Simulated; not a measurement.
# GdCo2Si2: which magnetic order is lowest, part 2 of 2

A self-consistent run ends on one state, which hangs on the start. Several orders of GdCo2Si2 are therefore started and their energies compared.

Plane-wave spin-polarised DFT; first run at PBEsol with U = 6 eV on Gd f; each input names its own settings.

So far, largest site moment (μB): step 2 (run 1 (ferro +++)) 7.06; step 3 (order 2, typed as antiferro q=(1/2,1/2,1/2) +−+−−+) 7.09; step 4 (run 3 (antiferro q=(0,1/2,0) +−−++−)) 7.06; step 5 (start 4: antiferro q=(0,1/2,0) +−+−+−) 7.06.

## (6) Start 5: antiferro q=(0,1/2,0) +−+−−+

Level of this step: PBEsol with U = 6 eV on Gd f; plane-wave spin-polarised DFT, collinear, default PAW files, self-consistent single point.

The cell is doubled to 10 atoms to hold this order.

Contents of input.yaml:

```yaml
crystal:
  lattice:
    - [-1.9353156923, 1.9353156923, 4.8835416174]
    - [3.8706313846, -3.8706313846, 9.7670832348]
    - [1.9353156923, 1.9353156923, -4.8835416174]
  atoms:
    - { symbol: Gd, position: [0.0, 0.0, 0.0], spin: 7.0 }
    - { symbol: Gd, position: [0.0, 0.5, 0.0], spin: -7.0 }
    - { symbol: Co, position: [0.25, 0.375, 0.5], spin: 2.0 }
    - { symbol: Co, position: [0.25, 0.875, 0.5], spin: -2.0 }
    - { symbol: Co, position: [0.75, 0.125, 0.5], spin: -2.0 }
    - { symbol: Co, position: [0.75, 0.625, 0.5], spin: 2.0 }
    - { symbol: Si, position: [0.36951624, 0.18475812, 0.0] }
    - { symbol: Si, position: [0.36951624, 0.68475812, 0.0] }
    - { symbol: Si, position: [0.63048376, 0.31524188, 0.0] }
    - { symbol: Si, position: [0.63048376, 0.81524188, 0.0] }
magnetization:
  spin_polarized: true
kpoints:
  mp_grid: { grid: [14, 7, 14] }
hamiltonian:
  xc: pbesol
  hubbard: { sites: [{ species: Gd, l: f, u_eff: 6.0 }] }
scf:
  occupations: { method: fermi_dirac, width: 0.05 }
  lower_state_search: "off"
checkpoint:
  write: ground.run
  compress: false
  write_wavefunctions: false
  write_every: 100000
```

On the command line:

```console
dft run input.yaml --threads 8 --pin off --max-ram 15360MiB --backend cpu --events-out ev --progress --plain --runs-dir out
```

Numbers of over 12 decimals in the logs are rounded to 6 here.

The program printed:

```text
[...]
Crystal: 10 atoms, lattice volume = 146.328 Å³
Basis set: ecut = 420 eV, 2873 PW (Γ), FFT grids on a1+a3, a2+2a3, a3
Bands: 86, of which v1, the nominal top of the filled ones, is band 60 counted from 1 (59 counted from 0)
Symmetry: 4 space group operations
[...]
k-points: 372 of 1372
[...]
Starting moments: Σ|m| = 22 μB on 6 of 10 sites
[...]
Free energy (F): -41322.305626 eV
[...]
Internal energy: -41322.255937 eV  (E = F + TS)
E sigma→0 (E₀):  -41322.280782 eV
Entropy (-TS):   -0.049688 eV (-4.969 meV/atom)
Fermi energy:    14.991047 eV
[...]
Occupation matrices written to <dir>
[key lines of the parts left out:]
SCF converged after 17 iterations
Magnetization: 0.0000 μB (60.0000 up, 60.0000 down)
```

The job ended after 69 s (8 threads of Arm Neoverse V2, shared host; peak memory 6.3 GiB).

The run ends antiferromagnetic, with moments up to 7.06 μB; some typed moments fell under 0.15 μB, 0.0725 meV an atom above the first run in free energy.

## (7) Order 6, typed as antiferro q=(0,0,1/2) +−+−−+

This order needs a doubled cell of 10 atoms.

This run holds the same structure in another cell (b 11.196 → 5.598 Å, c 5.598 → 11.196 Å).

input.yaml, the sections that differ from step 6:

```yaml
crystal:
  lattice:
    - [-1.9353156923, 1.9353156923, 4.8835416174]
    - [1.9353156923, -1.9353156923, 4.8835416174]
    - [3.8706313846, 3.8706313846, -9.7670832348]
  atoms:
    - { symbol: Gd, position: [0.0, 0.0, 0.0], spin: 7.0 }
    - { symbol: Gd, position: [0.0, 0.0, 0.5], spin: -7.0 }
    - { symbol: Co, position: [0.25, 0.75, 0.25], spin: 2.0 }
    - { symbol: Co, position: [0.25, 0.75, 0.75], spin: -2.0 }
    - { symbol: Co, position: [0.75, 0.25, 0.25], spin: -2.0 }
    - { symbol: Co, position: [0.75, 0.25, 0.75], spin: 2.0 }
    - { symbol: Si, position: [0.36951624, 0.36951624, 0.0] }
    - { symbol: Si, position: [0.36951624, 0.36951624, 0.5] }
    - { symbol: Si, position: [0.63048376, 0.63048376, 0.0] }
    - { symbol: Si, position: [0.63048376, 0.63048376, 0.5] }
kpoints:
  mp_grid: { grid: [14, 14, 7] }
# magnetization, hamiltonian, scf, checkpoint: as in step 6
```

The program printed:

```text
[...]
Crystal: 10 atoms, lattice volume = 146.328 Å³
Basis set: ecut = 420 eV, 2851 PW (Γ), FFT grids on a1+a2+a3, a2, −a1+a2
Bands: 86, of which v1, the nominal top of the filled ones, is band 60 counted from 1 (59 counted from 0)
Symmetry: 4 space group operations
[...]
k-points: 400 of 1372
[...]
Starting moments: Σ|m| = 22 μB on 6 of 10 sites
[...]
Free energy (F): -41322.319085 eV
[...]
Internal energy: -41322.270820 eV  (E = F + TS)
E sigma→0 (E₀):  -41322.294953 eV
Entropy (-TS):   -0.048266 eV (-4.827 meV/atom)
Fermi energy:    14.977775 eV
[...]
Occupation matrices written to <dir>
[key lines of the parts left out:]
SCF converged after 20 iterations
Magnetization: 0.0000 μB (60.0000 up, 60.0000 down)
```

Run time: 87 s. Hardware: 8 threads; peak memory 6.7 GiB.

The run ends antiferromagnetic, with moments up to 7.08 μB; some typed moments fell under 0.15 μB, 1.27 meV an atom below the first run in free energy.

## (8) Ranking

Lowest of the starts tried; no proof of the ground state; magnetic atoms are those with over 0.25 μB in the lowest state with moments; «order kept» is no where a typed moment turned over or fell under 0.15 μB. Ranking, by row:

```
                     typed order        final state  order kept  energy over the lowest (meV an atom)  energy (meV a magnetic atom)  largest moment (μB)  net moment (μB a cell)  atoms
antiferro q=(1/2,1/2,1/2) +-+--+  antiferromagnetic          no                                     0                             0                7.086                       0     10
    antiferro q=(0,0,1/2) +-+--+  antiferromagnetic          no                                 0.953                         4.763                7.076                       0     10
                       ferro +++      ferromagnetic          no                                 2.226                         11.13                7.062                   7.195      5
    antiferro q=(0,1/2,0) +-+-+-  antiferromagnetic          no                                 2.298                         11.49                7.058                       0     10
    antiferro q=(0,1/2,0) +-+--+  antiferromagnetic          no                                 2.298                         11.49                7.058                       0     10
    antiferro q=(0,1/2,0) +--++-  antiferromagnetic          no                                 2.298                         11.49                7.058                       0     10
```

## (9) Results

```yaml
lowest_state_found: antiferromagnetic (typed antiferro q=(1/2,1/2,1/2) +−+−−+)
largest_site_moment_in_that_state: 7.09 μB
net_moment_a_cell_in_that_state: 0 μB
next_state: antiferromagnetic, 4.76 meV a magnetic atom higher
```

Of the runs that finished, the antiferromagnetic state from the start «antiferro q=(1/2,1/2,1/2) +−+−−+» lies lowest, with moments up to 7.09 μB, 4.8 meV a magnetic atom below the next, another antiferromagnetic state.

**Limits.** Only free energies at a smearing of 0.05 eV are compared; with states at the Fermi level the differences shift at zero width. Only 4 distinct end states were reached, which is no proof of the ground state: further patterns and wavevectors are not in the ranking. The cell is a computed entry of a database, at its computed volume; whether it is the phase that this substance takes at low temperature was not checked, so the results belong to this structure alone. The program's own search for lower states was off in the run that this rests on. The 4f shell is half filled, so it carries no orbital moment to first order.

[Logs and program files are shortened in this print: banners, set-up blocks, solver, clock and traceback lines can be left out without a mark of their own.]

[Logs are printed without paths, hosts, clocks, repeated set-up lines and the standing remarks that a program may print on its own settings, such as how far it seeks lower states.]

[Hosts, paths, dates, database ids (printed as entryN), source tags and the programs' standing remarks are cut or masked in the printed files.]

[Where a cell is said to come from a database of computed structures, the database is the Materials Project.]
